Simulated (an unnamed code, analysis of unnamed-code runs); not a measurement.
# Migration in Li3As (P6_3/mmc): H_i hop between interstitial places, charge 0

Wanted: path and barrier of a jump of H in Li3As (P6_3/mmc) at charge 0. The case: H_i hop between interstitial places, in a cell of 32 host atoms with 1 H put in.

Method: plane-wave PAW DFT, PBEsol; nudged elastic band between two relaxed defect structures, in the unnamed code.

## 1. The starting structure

The cell holds 33 atoms: 24 Li, 8 As and 1 H. Cell: a = 10.769 Å, b = 10.769 Å, c = 8.859 Å, α = 128.8°, β = 128.8°, γ = 88.3°. It derives from Li3As (space group P6_3/mmc). Nearest the centre at fractional (0.500, 0.500, 1.000): H33 at 0.68 Å, Li4 at 1.93 Å, Li5 at 1.93 Å, Li13 at 2.58 Å, Li15 at 2.58 Å, Li16 at 2.58 Å, Li21 at 2.58 Å, Li22 at 2.58 Å.

The cell's shortest repeat is 8.7 Å.

## 2. Relaxation of the start point, charge 0

The ends come first: from an unrelaxed start the top is counted from too high an energy, and the barrier comes out too low. Small random displacements break the symmetry of the ideal sites, so that the defect can distort if it gains by it. The cell holds an odd number of electrons, so the run is spin-polarised with the moment held at 1 μB.

q0_M1.start/input.yaml

```yaml
crystal:
  lattice:
    - [-6.49354879, 3.7490522, 7.72919094]
    - [6.49354879, -3.7490522, 7.72919094]
    - [2.1645163, 3.74905214, -7.72919094]
  atoms:
    - { symbol: Li, position: [0.125, 0.125, 0.0] }
    - { symbol: Li, position: [0.125, 0.625, 0.5] }
    - { symbol: Li, position: [0.625, 0.125, 0.5] }
    - { symbol: Li, position: [0.625, 0.625, 0.0] }
    - { symbol: Li, position: [0.375, 0.375, 0.0] }
    - { symbol: Li, position: [0.375, 0.875, 0.5] }
    - { symbol: Li, position: [0.875, 0.375, 0.5] }
    - { symbol: Li, position: [0.875, 0.875, 0.0] }
    - { symbol: Li, position: [0.1256507, 0.45898404, 0.0] }
    - { symbol: Li, position: [0.1256507, 0.95898404, 0.5] }
    - { symbol: Li, position: [0.6256507, 0.45898404, 0.5] }
    - { symbol: Li, position: [0.6256507, 0.95898404, 0.0] }
    - { symbol: Li, position: [0.20898404, 0.3756507, 0.5] }
    - { symbol: Li, position: [0.20898404, 0.8756507, 0.0] }
    - { symbol: Li, position: [0.70898404, 0.3756507, 0.0] }
    - { symbol: Li, position: [0.70898404, 0.8756507, 0.5] }
    - { symbol: Li, position: [0.3743493, 0.04101596, 0.0] }
    - { symbol: Li, position: [0.3743493, 0.54101596, 0.5] }
    - { symbol: Li, position: [0.8743493, 0.04101596, 0.5] }
    - { symbol: Li, position: [0.8743493, 0.54101596, 0.0] }
    - { symbol: Li, position: [0.29101596, 0.1243493, 0.5] }
    - { symbol: Li, position: [0.29101596, 0.6243493, 0.0] }
    - { symbol: Li, position: [0.79101596, 0.1243493, 0.0] }
    - { symbol: Li, position: [0.79101596, 0.6243493, 0.5] }
    - { symbol: As, position: [0.45833333, 0.29166667, 0.5] }
    - { symbol: As, position: [0.45833333, 0.79166667, 0.0] }
    - { symbol: As, position: [0.95833333, 0.29166667, 0.0] }
    - { symbol: As, position: [0.95833333, 0.79166667, 0.5] }
    - { symbol: As, position: [0.04166667, 0.20833333, 0.5] }
    - { symbol: As, position: [0.04166667, 0.70833333, 0.0] }
    - { symbol: As, position: [0.54166667, 0.20833333, 0.0] }
    - { symbol: As, position: [0.54166667, 0.70833333, 0.5] }
    - { symbol: H, position: [0.421245, 0.421245, 0.842491] }
basis:
  ecutwfc: 420
  xc_grid: 2
hamiltonian:
  xc: pbesol
kpoints:
  mp_grid: { grid: [1, 1, 1], shift: [0.25, 0.25, 0.25] }
magnetization:
  spin_polarized: true
  initial_magnetization: 1
  spin_locking: { lock_magnetization: hard }
scf:
  occupations: { method: fixed }
  max_iter: 100
output:
  forces: true
relax:
  f_tol: 0.015
  max_steps: 70
  random_displacement: { amplitude: 0.03, seed: 6157 }
```

On the command line:

```console
> dft run input.yaml --threads 4 --pin off --max-ram 7536MiB --backend cpu --events-out ev --progress --plain --runs-dir out
```

Numbers of over 12 decimals in the logs are rounded to 6 here.

Log:

```text
[... repeated set-up lines and file paths are left out, and long positions are rounded to six places ...]
The last accepted step is kept in <dir> (removed where the run ends without a failure and the disk answers)
Engine: dft, aarch64-unknown-linux-gnu
Pseudopotentials: kind: paw
Pseudopotential: Li, paw, valence charge 3, recommended cutoff 420 eV (normal), Li.paw
Pseudopotential: As, paw, valence charge 15, recommended cutoff 420 eV (normal), As.paw
Pseudopotential: H, paw, valence charge 1, recommended cutoff 420 eV (normal), H.paw
Functional definition: PBEsol
  exchange = pbesol_x
  correlation = pbesol_c
Crystal: 33 atoms, lattice volume = 501.772 Å³
Basis set: ecut = 420 eV, 9799 PW (Γ), exchange–correlation on 144×144×120 points (8 copies of the dense FFT grid, shifted against one another)
Bands: 130, of which v1, the nominal top of the filled ones, is band 97 counted from 1 (96 counted from 0)
Symmetry: 1 space group operations
k-points: 1
Non-local potential: Li, projectors of the file, l = 0: 3, l = 1: 2, l = 2: 1
Non-local potential: As, projectors of the file, l = 0: 2, l = 1: 2, l = 2: 3, l = 3: 1
Non-local potential: H, projectors of the file, l = 0: 2, l = 1: 1
PAW form: soft (Blöchl's): semilocal exchange-correlation on the pseudo side does not see the compensation charge
PAW frozen core: As, regenerated for the run's functional, and the local potential with it (the file was generated under x = pbe(κ = 0.804, μ = 0.219515), c = pbe(β = 0.066725))
PAW one-centre angular grid: Li, 110 points (default); XC on 64 Gauss nodes
PAW one-centre angular grid: As, 590 points (default); XC on 64 Gauss nodes
PAW one-centre angular grid: H, 110 points (default); XC on 64 Gauss nodes
Initial density: superposition of atomic densities (chi_scale 0.1, normalization cell, long waves kept (reshape's long-wave potential 0.03 eV rms))
Starting moments: Σ|m| = 1 μB on 33 of 33 sites
Initial wavefunctions: pseudopotential atomic-orbital guess
Functional: x = pbesol(κ = 0.804, μ = 0.123457), c = pbesol(β = 0.046)
iter 1 solved again at ethr=1.61e-3 eV; its pass at ethr=3.10e-3 eV (dr2=3.11e0 eV) is discarded
SCF iter   1: F=—  HF=-43415.144599 eV  |F-HF|=—  |Δ(HF+E_count)|=         —  Δρ=1.47e-2 (↑1.30e-2 ↓1.47e-2)  dr2=3.11e0  dr2_m=8.79e-2  M=1.000 μB ∫|m|=1.005 μB  β_m=0.30  ethr=1.61e-3  ⟨swp⟩=1.0  Hψ=1012  notcnv=0  defer=54
preconditioner: auto → Resta (q_TF=auto, 2.327 Å⁻¹)  ε∞=3.4  [insulator: Δε(μ)=0.732 eV  Ē_g=8.712 eV  n_scr=102 (ndim 8)  ℏωp=13.4 eV  f_vac=0.000  ε∞_Penn≈3.4]
spin=Collinear: Resta preconditioning applied to the charge; magnetization (m = ρ↑ − ρ↓) channel mixes plain (no charge-response kernel on spin).
SCF iter   2: F=—  HF=-43414.732480 eV  |F-HF|=—  |Δ(HF+E_count)|=   4.12e-1  Δρ=1.09e-2 (↑9.65e-3 ↓1.09e-2)  dr2=1.84e0  dr2_m=5.00e-2  M=1.000 μB ∫|m|=1.011 μB  β_m=0.65  ethr=1.61e-3  ⟨swp⟩=1.5  Hψ=209  notcnv=0  defer=52
SCF iter   3: F=—  HF=-43414.395852 eV  |F-HF|=—  |Δ(HF+E_count)|=   3.37e-1  Δρ=1.05e-3 (↑1.01e-3 ↓1.05e-3)  dr2=3.39e-2  dr2_m=3.56e-4  M=1.000 μB ∫|m|=1.069 μB  β_m=0.66  ethr=9.52e-4  ⟨swp⟩=2.0  Hψ=295  notcnv=0  defer=63
SCF iter   4: F=—  HF=-43414.392306 eV  |F-HF|=—  |Δ(HF+E_count)|=   3.55e-3  Δρ=5.89e-4 (↑5.10e-4 ↓5.89e-4)  dr2=5.09e-3  dr2_m=1.15e-4  M=1.000 μB ∫|m|=1.078 μB  β_m=0.71  ethr=1.76e-5  ⟨swp⟩=2.0  Hψ=391  notcnv=0  defer=63
SCF iter   5: F=—  HF=-43414.393204 eV  |F-HF|=—  |Δ(HF+E_count)|=   8.98e-4  Δρ=1.96e-4 (↑1.76e-4 ↓1.96e-4)  dr2=6.70e-4  dr2_m=8.87e-6  M=1.000 μB ∫|m|=1.079 μB  β_m=0.81  ethr=2.64e-6  ⟨swp⟩=2.0  Hψ=383  notcnv=0  defer=63
SCF iter   6: F=—  HF=-43414.393476 eV  |F-HF|=—  |Δ(HF+E_count)|=   2.72e-4  Δρ=3.76e-5 (↑3.35e-5 ↓3.76e-5)  dr2=5.12e-5  dr2_m=5.90e-7  M=1.000 μB ∫|m|=1.079 μB  β_m=0.83  ethr=3.47e-7  ⟨swp⟩=2.0  Hψ=353  notcnv=0  defer=63
SCF iter   7: F=—  HF=-43414.393486 eV  |F-HF|=—  |Δ(HF+E_count)|=   1.02e-5  Δρ=1.29e-5 (↑1.29e-5 ↓1.29e-5)  dr2=4.07e-6  dr2_m=1.19e-7  M=1.000 μB ∫|m|=1.078 μB  β_m=0.89  ethr=2.91e-9  ⟨swp⟩=2.0  Hψ=787  notcnv=0
SCF iter   8: F=-43414.393487 eV  HF=-43414.393487 eV  |F-HF|=7.58e-7  |Δ(HF+E_count)|=   1.46e-6  Δρ=3.71e-6 (↑3.71e-6 ↓3.68e-6)  dr2=4.95e-7  dr2_m=6.82e-9  M=1.000 μB ∫|m|=1.078 μB  ethr=2.11e-9  ⟨swp⟩=3.0  Hψ=606  notcnv=0
SCF 1 converged in 8 iterations: F = -43414.393487 eV  dr2 = 4.95e-7
  greatest PAW one-centre occupation: 1.000 electrons in one spin orbital (limit 2), on the Li atom at site 3 (counted from 0), in its partial waves of l = 0
relax step   1: F+E_penalty+E_count = -43414.39348670 eV  Δ(F+E_penalty+E_count) = +0.000e0 eV  max|allowed force component| = 3.704e-1 eV/Å  Δτ_max = 0.0000 Å  (8 SCF iters, dr2 threshold 5.63e-6 eV, accepted)
[... the SCF cycles and remarks between the steps are left out from here to the last step ...]
relax step   2: F+E_penalty+E_count = -43414.53904442 eV  Δ(F+E_penalty+E_count) = -1.456e-1 eV  max|allowed force component| = 2.606e-1 eV/Å  Δτ_max = 0.1932 Å  (7 SCF iters, dr2 threshold 8.57e-6 eV, accepted)
relax step   3: F+E_penalty+E_count = -43414.61383600 eV  Δ(F+E_penalty+E_count) = -7.479e-2 eV  max|allowed force component| = 1.000e-1 eV/Å  Δτ_max = 0.1393 Å  (7 SCF iters, dr2 threshold 4.25e-6 eV, accepted)
relax step   4: F+E_penalty+E_count = -43414.62989053 eV  Δ(F+E_penalty+E_count) = -1.605e-2 eV  max|allowed force component| = 4.688e-2 eV/Å  Δτ_max = 0.0506 Å  (7 SCF iters, dr2 threshold 1.47e-6 eV, accepted)
relax step   5: F+E_penalty+E_count = -43414.64059837 eV  Δ(F+E_penalty+E_count) = -1.071e-2 eV  max|allowed force component| = 4.870e-2 eV/Å  Δτ_max = 0.1186 Å  (7 SCF iters, dr2 threshold 3.24e-7 eV, accepted)
relax step   6: F+E_penalty+E_count = -43414.65547277 eV  Δ(F+E_penalty+E_count) = -1.487e-2 eV  max|allowed force component| = 3.024e-2 eV/Å  Δτ_max = 0.1958 Å  (8 SCF iters, dr2 threshold 5.21e-7 eV, accepted)
relax step   7: F+E_penalty+E_count = -43414.66063566 eV  Δ(F+E_penalty+E_count) = -5.163e-3 eV  max|allowed force component| = 3.754e-2 eV/Å  Δτ_max = 0.0641 Å  (7 SCF iters, dr2 threshold 3.53e-7 eV, accepted)
relax step   8: F+E_penalty+E_count = -43414.62876729 eV  Δ(F+E_penalty+E_count) = +3.187e-2 eV  max|allowed force component| = 1.706e-1 eV/Å  Δτ_max = 0.0951 Å  (7 SCF iters, dr2 threshold 5.44e-7 eV, rejected (line search))
relax step   9: F+E_penalty+E_count = -43414.66468294 eV  Δ(F+E_penalty+E_count) = -4.047e-3 eV  max|allowed force component| = 1.614e-2 eV/Å  Δτ_max = 0.0464 Å  (7 SCF iters, accepted)
relax step  10: F+E_penalty+E_count = -43414.66483628 eV  Δ(F+E_penalty+E_count) = -1.533e-4 eV  max|allowed force component| = 1.614e-2 eV/Å  Δτ_max = 0.0238 Å  (7 SCF iters, accepted)
SCF iter   1: F=—  HF=-43414.665401 eV  |F-HF|=—  |Δ(HF+E_count)|=         —  Δρ=3.52e-4 (↑2.60e-4 ↓3.52e-4)  dr2=1.09e-3  dr2_m=3.10e-5  M=1.000 μB ∫|m|=1.072 μB  β_m=0.30  ethr=4.69e-6  ⟨swp⟩=3.0  Hψ=413  notcnv=0  defer=63
SCF iter   2: F=—  HF=-43414.665326 eV  |F-HF|=—  |Δ(HF+E_count)|=   7.49e-5  Δρ=2.51e-4 (↑1.84e-4 ↓2.51e-4)  dr2=4.99e-4  dr2_m=1.67e-5  M=1.000 μB ∫|m|=1.072 μB  β_m=0.63  ethr=5.66e-7  ⟨swp⟩=1.0  Hψ=276  notcnv=0  defer=61
SCF iter   3: F=—  HF=-43414.665294 eV  |F-HF|=—  |Δ(HF+E_count)|=   3.22e-5  Δρ=2.51e-5 (↑2.00e-5 ↓2.51e-5)  dr2=8.87e-6  dr2_m=2.19e-7  M=1.000 μB ∫|m|=1.072 μB  β_m=0.74  ethr=2.58e-7  ⟨swp⟩=2.0  Hψ=319  notcnv=0  defer=52
SCF iter   4: F=—  HF=-43414.665311 eV  |F-HF|=—  |Δ(HF+E_count)|=   1.73e-5  Δρ=4.89e-6 (↑4.74e-6 ↓4.89e-6)  dr2=5.62e-7  dr2_m=2.59e-9  M=1.000 μB ∫|m|=1.072 μB  β_m=0.75  ethr=4.60e-9  ⟨swp⟩=2.0  Hψ=359  notcnv=0  defer=52
iter 5 did not close the SCF: its close was put off for a magnetic moment that had not settled (scf_convergence_deferred on its scf_iter line)
SCF iter   5: F=-43414.665311 eV  HF=-43414.665311 eV  |F-HF|=4.61e-8  |Δ(HF+E_count)|=   5.01e-8  Δρ=2.35e-6 (↑2.01e-6 ↓2.35e-6)  dr2=8.70e-8  dr2_m=9.29e-10  M=1.000 μB ∫|m|=1.072 μB  β_m=0.74  ethr=5.18e-11  ⟨swp⟩=4.0  Hψ=726  notcnv=0
SCF iter   6: F=-43414.665311 eV  HF=-43414.665311 eV  |F-HF|=6.04e-10  |Δ(HF+E_count)|=   2.61e-9  Δρ=6.87e-7 (↑5.75e-7 ↓6.87e-7)  dr2=8.29e-9  dr2_m=1.18e-10  M=1.000 μB ∫|m|=1.072 μB  ethr=4.51e-11  ⟨swp⟩=1.5  Hψ=622  notcnv=0
SCF 11 converged in 6 iterations: F = -43414.665311 eV  dr2 = 8.29e-9
relax step  11: F+E_penalty+E_count = -43414.66531139 eV  Δ(F+E_penalty+E_count) = -4.751e-4 eV  max|allowed force component| = 1.338e-2 eV/Å  Δτ_max = 0.0160 Å  (6 SCF iters, accepted)
SCF converged after 6 iterations
Stability checked in part: among states of this total moment the steps that led to this state did not find it unstable. No probe was made; neither looks for a lower state of another moment (fixed_total_moment; see scf.lower_state_search)
Magnetization: 1.0000 μB (97.0000 up, 96.0000 down)
Absolute magnetization: 1.0692 μB (∫|ρ↑−ρ↓|, with the PAW one-centre terms)
Spin contamination: 0.0021 ħ² per cell (⟨S²⟩ above its minimum at these occupations)
Per-site moments (μB) at R_I (Å): [(0.00225479, 1.019417), (0.00177349, 1.020639), (0.00142997, 1.018509), [... 30 left out ...]
Free energy (F): -43414.665311 eV
Harris-Foulkes:  -43414.665311 eV  (|F-HF|=6.04e-10)
Internal energy: -43414.665311 eV  (E = F + TS)
E sigma→0 (E₀):  -43414.665311 eV
Fermi energy:    4.211392 (↑ 4.211392, ↓ 3.817319) eV
--- Per-component energies (eV) ---
  E_band       = -4274.626020
  E_kinetic    = 1379.536746
  E_local      = -19876.725994  (includes V_loc(G=0)·N_el)
  E_nonlocal   = -6137.269042
  E_hartree    = 9893.598725
  E_xc         = -900.839016
  E_vxc        = -986.839927  (∫ρ·V_xc dr)
  E_paw        = -14819.801557  (= ΣΔE_a)
  E_vpaw       = 1559.475133  (= ΣTr[D̂ρ^β])
  E_aug_tail   = -0.000665  (compensation charges beyond the density's cutoff)
  E_ewald      = -12960.895938
  E_core_change = 7.731429  (= ΣΔE_core)
  E_smearing   = -0.000000  (= −TS)
  E_closure    = 0.000000  (closes the sum)
  Σ components = -43414.665311   (vs F -43414.665311, Δ=0.00e0)
--- Forces (eV/Å), atoms counted from 1 ---
  atom   1  Li    -0.00095775     0.00506730    -0.00256264
  atom   2  Li    -0.00033678    -0.00335707    -0.00041188
  atom   3  Li     0.00544807     0.00677024     0.00303443
  atom   4  Li     0.00007130     0.00344885     0.00059376
  atom   5  Li     0.00466373    -0.00370320    -0.00437751
  atom   6  Li     0.01064664    -0.00622711     0.00118197
  atom   7  Li     0.00546312    -0.00766426     0.00046652
  atom   8  Li    -0.00059068     0.00030198     0.00082350
  atom   9  Li    -0.00243851     0.00053565     0.00115851
  atom  10  Li    -0.00320893    -0.00249107     0.00143580
  atom  11  Li    -0.00149767     0.00438077    -0.00226063
  atom  12  Li     0.00119382     0.00272303    -0.00234120
  atom  13  Li    -0.00288847    -0.00418204     0.00161706
  atom  14  Li    -0.00106580    -0.00105129     0.00072299
  atom  15  Li    -0.00153241     0.00236772     0.00468887
  atom  16  Li    -0.00097372    -0.00062699    -0.00162833
  atom  17  Li    -0.00243065     0.00257219    -0.00002406
  atom  18  Li     0.00042694     0.00023494    -0.00102701
  atom  19  Li     0.00037673    -0.00279367     0.00059006
  atom  20  Li     0.00008007     0.00025941     0.00382787
  atom  21  Li     0.00023404    -0.00059127    -0.00620586
  atom  22  Li     0.01337702     0.00263704     0.00069844
  atom  23  Li    -0.00013774     0.00191280    -0.00073979
  atom  24  Li     0.00113809     0.00077715    -0.00021938
  atom  25  As    -0.00368353     0.00011403    -0.00054440
  atom  26  As     0.00535448    -0.00249238     0.00884652
  atom  27  As     0.00112149    -0.00095829     0.00079234
  atom  28  As    -0.00400101    -0.00528843    -0.00404869
  atom  29  As    -0.00702144    -0.00340365    -0.00686815
  atom  30  As    -0.00035335     0.00848546     0.00430570
  atom  31  As    -0.01269269    -0.00000051     0.00199422
  atom  32  As    -0.00497992     0.00013341    -0.00478974
  atom  33  H      0.00115263     0.00211859     0.00127628
  max |Σ_I F_I| component: 4.29e-5 eV/Å
--- Relaxed structure (11 steps of the walk, 10 accepted, 0 SCFs on fresh bases) ---
  F+E_penalty+E_count = -43414.66531139 eV   max|allowed force component| = 1.338e-2 eV/Å
  atoms:
    - { symbol: Li, position: [0.130193, 0.118812, -0.000115] }
    - { symbol: Li, position: [0.137810, 0.628103, 0.499678] }
    - { symbol: Li, position: [0.641222, 0.130098, 0.504456] }
    - { symbol: Li, position: [0.597248, 0.591580, -0.006141] }
    - { symbol: Li, position: [0.374810, 0.379620, 0.003650] }
    - { symbol: Li, position: [0.383534, 0.891419, 0.496518] }
    - { symbol: Li, position: [0.877913, 0.385837, 0.503180] }
    - { symbol: Li, position: [0.869604, 0.872643, -0.000318] }
    - { symbol: Li, position: [0.124399, 0.466273, 0.009030] }
    - { symbol: Li, position: [0.135934, 0.954918, 0.503408] }
    - { symbol: Li, position: [0.628644, 0.456640, 0.496235] }
    - { symbol: Li, position: [0.606817, 0.954418, -0.023885] }
    - { symbol: Li, position: [0.207691, 0.377484, 0.497233] }
    - { symbol: Li, position: [0.214666, 0.872389, 0.006019] }
    - { symbol: Li, position: [0.719863, 0.368688, 0.004829] }
    - { symbol: Li, position: [0.713702, 0.883659, 0.512482] }
    - { symbol: Li, position: [0.373703, 0.041201, 0.001866] }
    - { symbol: Li, position: [0.392377, 0.543574, 0.517993] }
    - { symbol: Li, position: [0.872876, 0.022952, 0.483747] }
    - { symbol: Li, position: [0.861609, 0.549240, -0.002431] }
    - { symbol: Li, position: [0.300402, 0.151023, 0.526762] }
    - { symbol: Li, position: [0.305200, 0.615123, -0.002056] }
    - { symbol: Li, position: [0.796706, 0.121087, 0.003316] }
    - { symbol: Li, position: [0.791375, 0.629109, 0.501125] }
    - { symbol: As, position: [0.462691, 0.290747, 0.498318] }
    - { symbol: As, position: [0.463376, 0.796589, 0.002100] }
    - { symbol: As, position: [0.960623, 0.289252, 0.001624] }
    - { symbol: As, position: [0.958840, 0.788878, 0.497842] }
    - { symbol: As, position: [0.034072, 0.201910, 0.492288] }
    - { symbol: As, position: [0.041926, 0.707007, -0.000159] }
    - { symbol: As, position: [0.542750, 0.206760, 4.94998834318916e-5] }
    - { symbol: As, position: [0.543658, 0.710543, 0.503801] }
    - { symbol: H, position: [0.364393, 0.423951, 0.824885] }
```

Wall time 68 s (4 threads of Arm Neoverse V1, shared host); peak memory 1 GiB.

The steps of the relaxation:

```csv
step,energy less that of the first step (eV),largest force component (eV/Å)
1,0.0000,0.3704
2,-0.1456,0.2606
3,-0.2203,0.1000
4,-0.2364,0.0469
5,-0.2471,0.0487
6,-0.2620,0.0302
7,-0.2671,0.0375
8,-0.2353,0.1706
9,-0.2712,0.0161
10,-0.2713,0.0161
11,-0.2718,0.0134
```

Relaxation step 8 was tried and not accepted.

The atoms that moved most (Å, from the sites as typed, ahead of the random displacement, the mean shift of all atoms taken out):

```csv
atom,dx,dy,dz,length
H33,0.349,-0.292,-0.281,0.535
Li4,-0.049,-0.004,-0.424,0.427
Li6,0.044,-0.045,0.221,0.230
Li21,0.171,0.033,0.073,0.189
Li22,-0.156,0.077,0.055,0.182
Li20,0.132,-0.090,-0.015,0.160
Li3,-0.062,0.056,0.132,0.156
Li12,0.042,-0.146,0.005,0.152
```

The relaxed structure:

```xyz
33
Lattice="-6.4935 3.7491 7.7292 6.4935 -3.7491 7.7292 2.1645 3.7491 -7.7292" Properties=species:S:1:pos:R:3 pbc="T T T"
Li   -0.0742    0.0422    1.9255
Li    4.2653    0.0352    2.0578
Li   -2.2271    3.8075    2.0626
Li   -0.0501   -0.0018    9.2361
Li    0.0391   -0.0044    5.8029
Li    4.3727   -0.0426    6.0167
Li   -2.1062    3.7313    5.8786
Li    0.0190   -0.0126   13.4686
Li    2.2395   -1.2479    4.4956
Li    6.4077   -1.1831    4.5405
Li   -0.0428    2.5053    4.5529
Li    2.2055   -1.3927   12.2517
Li    2.1788    1.2276    0.6797
Li    4.2840   -2.4433    8.3555
Li   -2.2699    1.3347    8.3763
Li    2.2129    1.2841    8.3852
Li   -2.1551    1.2536    3.1924
Li    2.1030    1.3751    3.2305
Li   -4.4719    5.0000    3.1850
Li   -2.0336    1.1620   10.9235
Li    0.1702    2.5349   -0.5823
Li    2.0080   -1.1696    7.1292
Li   -4.3800    2.5454    7.0682
Li    0.0310    2.4871    7.1059
As   -0.0379    2.5128    1.9719
As    2.1683   -1.2414    9.7223
As   -4.3561    2.5231    9.6480
As   -0.0261    2.5036    9.6605
As    2.1554    1.2164   -1.9810
As    4.3184   -2.4940    5.7899
As   -2.1817    1.2598    5.7927
As    2.1742    1.2631    5.8000
H     2.1722    2.8692   -0.2824
```

Neighbours of H33 at the end:

```csv
atom,distance (Å)
Li5,1.863
Li13,1.903
Li4,1.994
Li22,2.046
Li21,2.052
As29,2.370
As26,3.159
As25,3.177
Li16,3.229
```

This step gave:

```yaml
free_energy: -43414.6653 eV
total_moment: 1 μB
integral_of_the_absolute_spin_density: 1.069 μB
spin_contamination: 0.002106
largest_move_from_the_ideal_geometry_of_this_structure_a_common_shift_of_the_far_atoms_taken_out: 0.5522 Å
```

The relaxation gained 0.272 eV and ended with a largest force component of 0.013 eV/Å.

(Part 1 of 4 ends here.)

[Logs are printed without paths, hosts, clocks, repeated set-up lines and the standing remarks that a program may print on its own settings, such as how far it seeks lower states.]

[Hosts, paths, dates, database ids (printed as entryN), source tags and the programs' standing remarks are cut or masked in the printed files.]
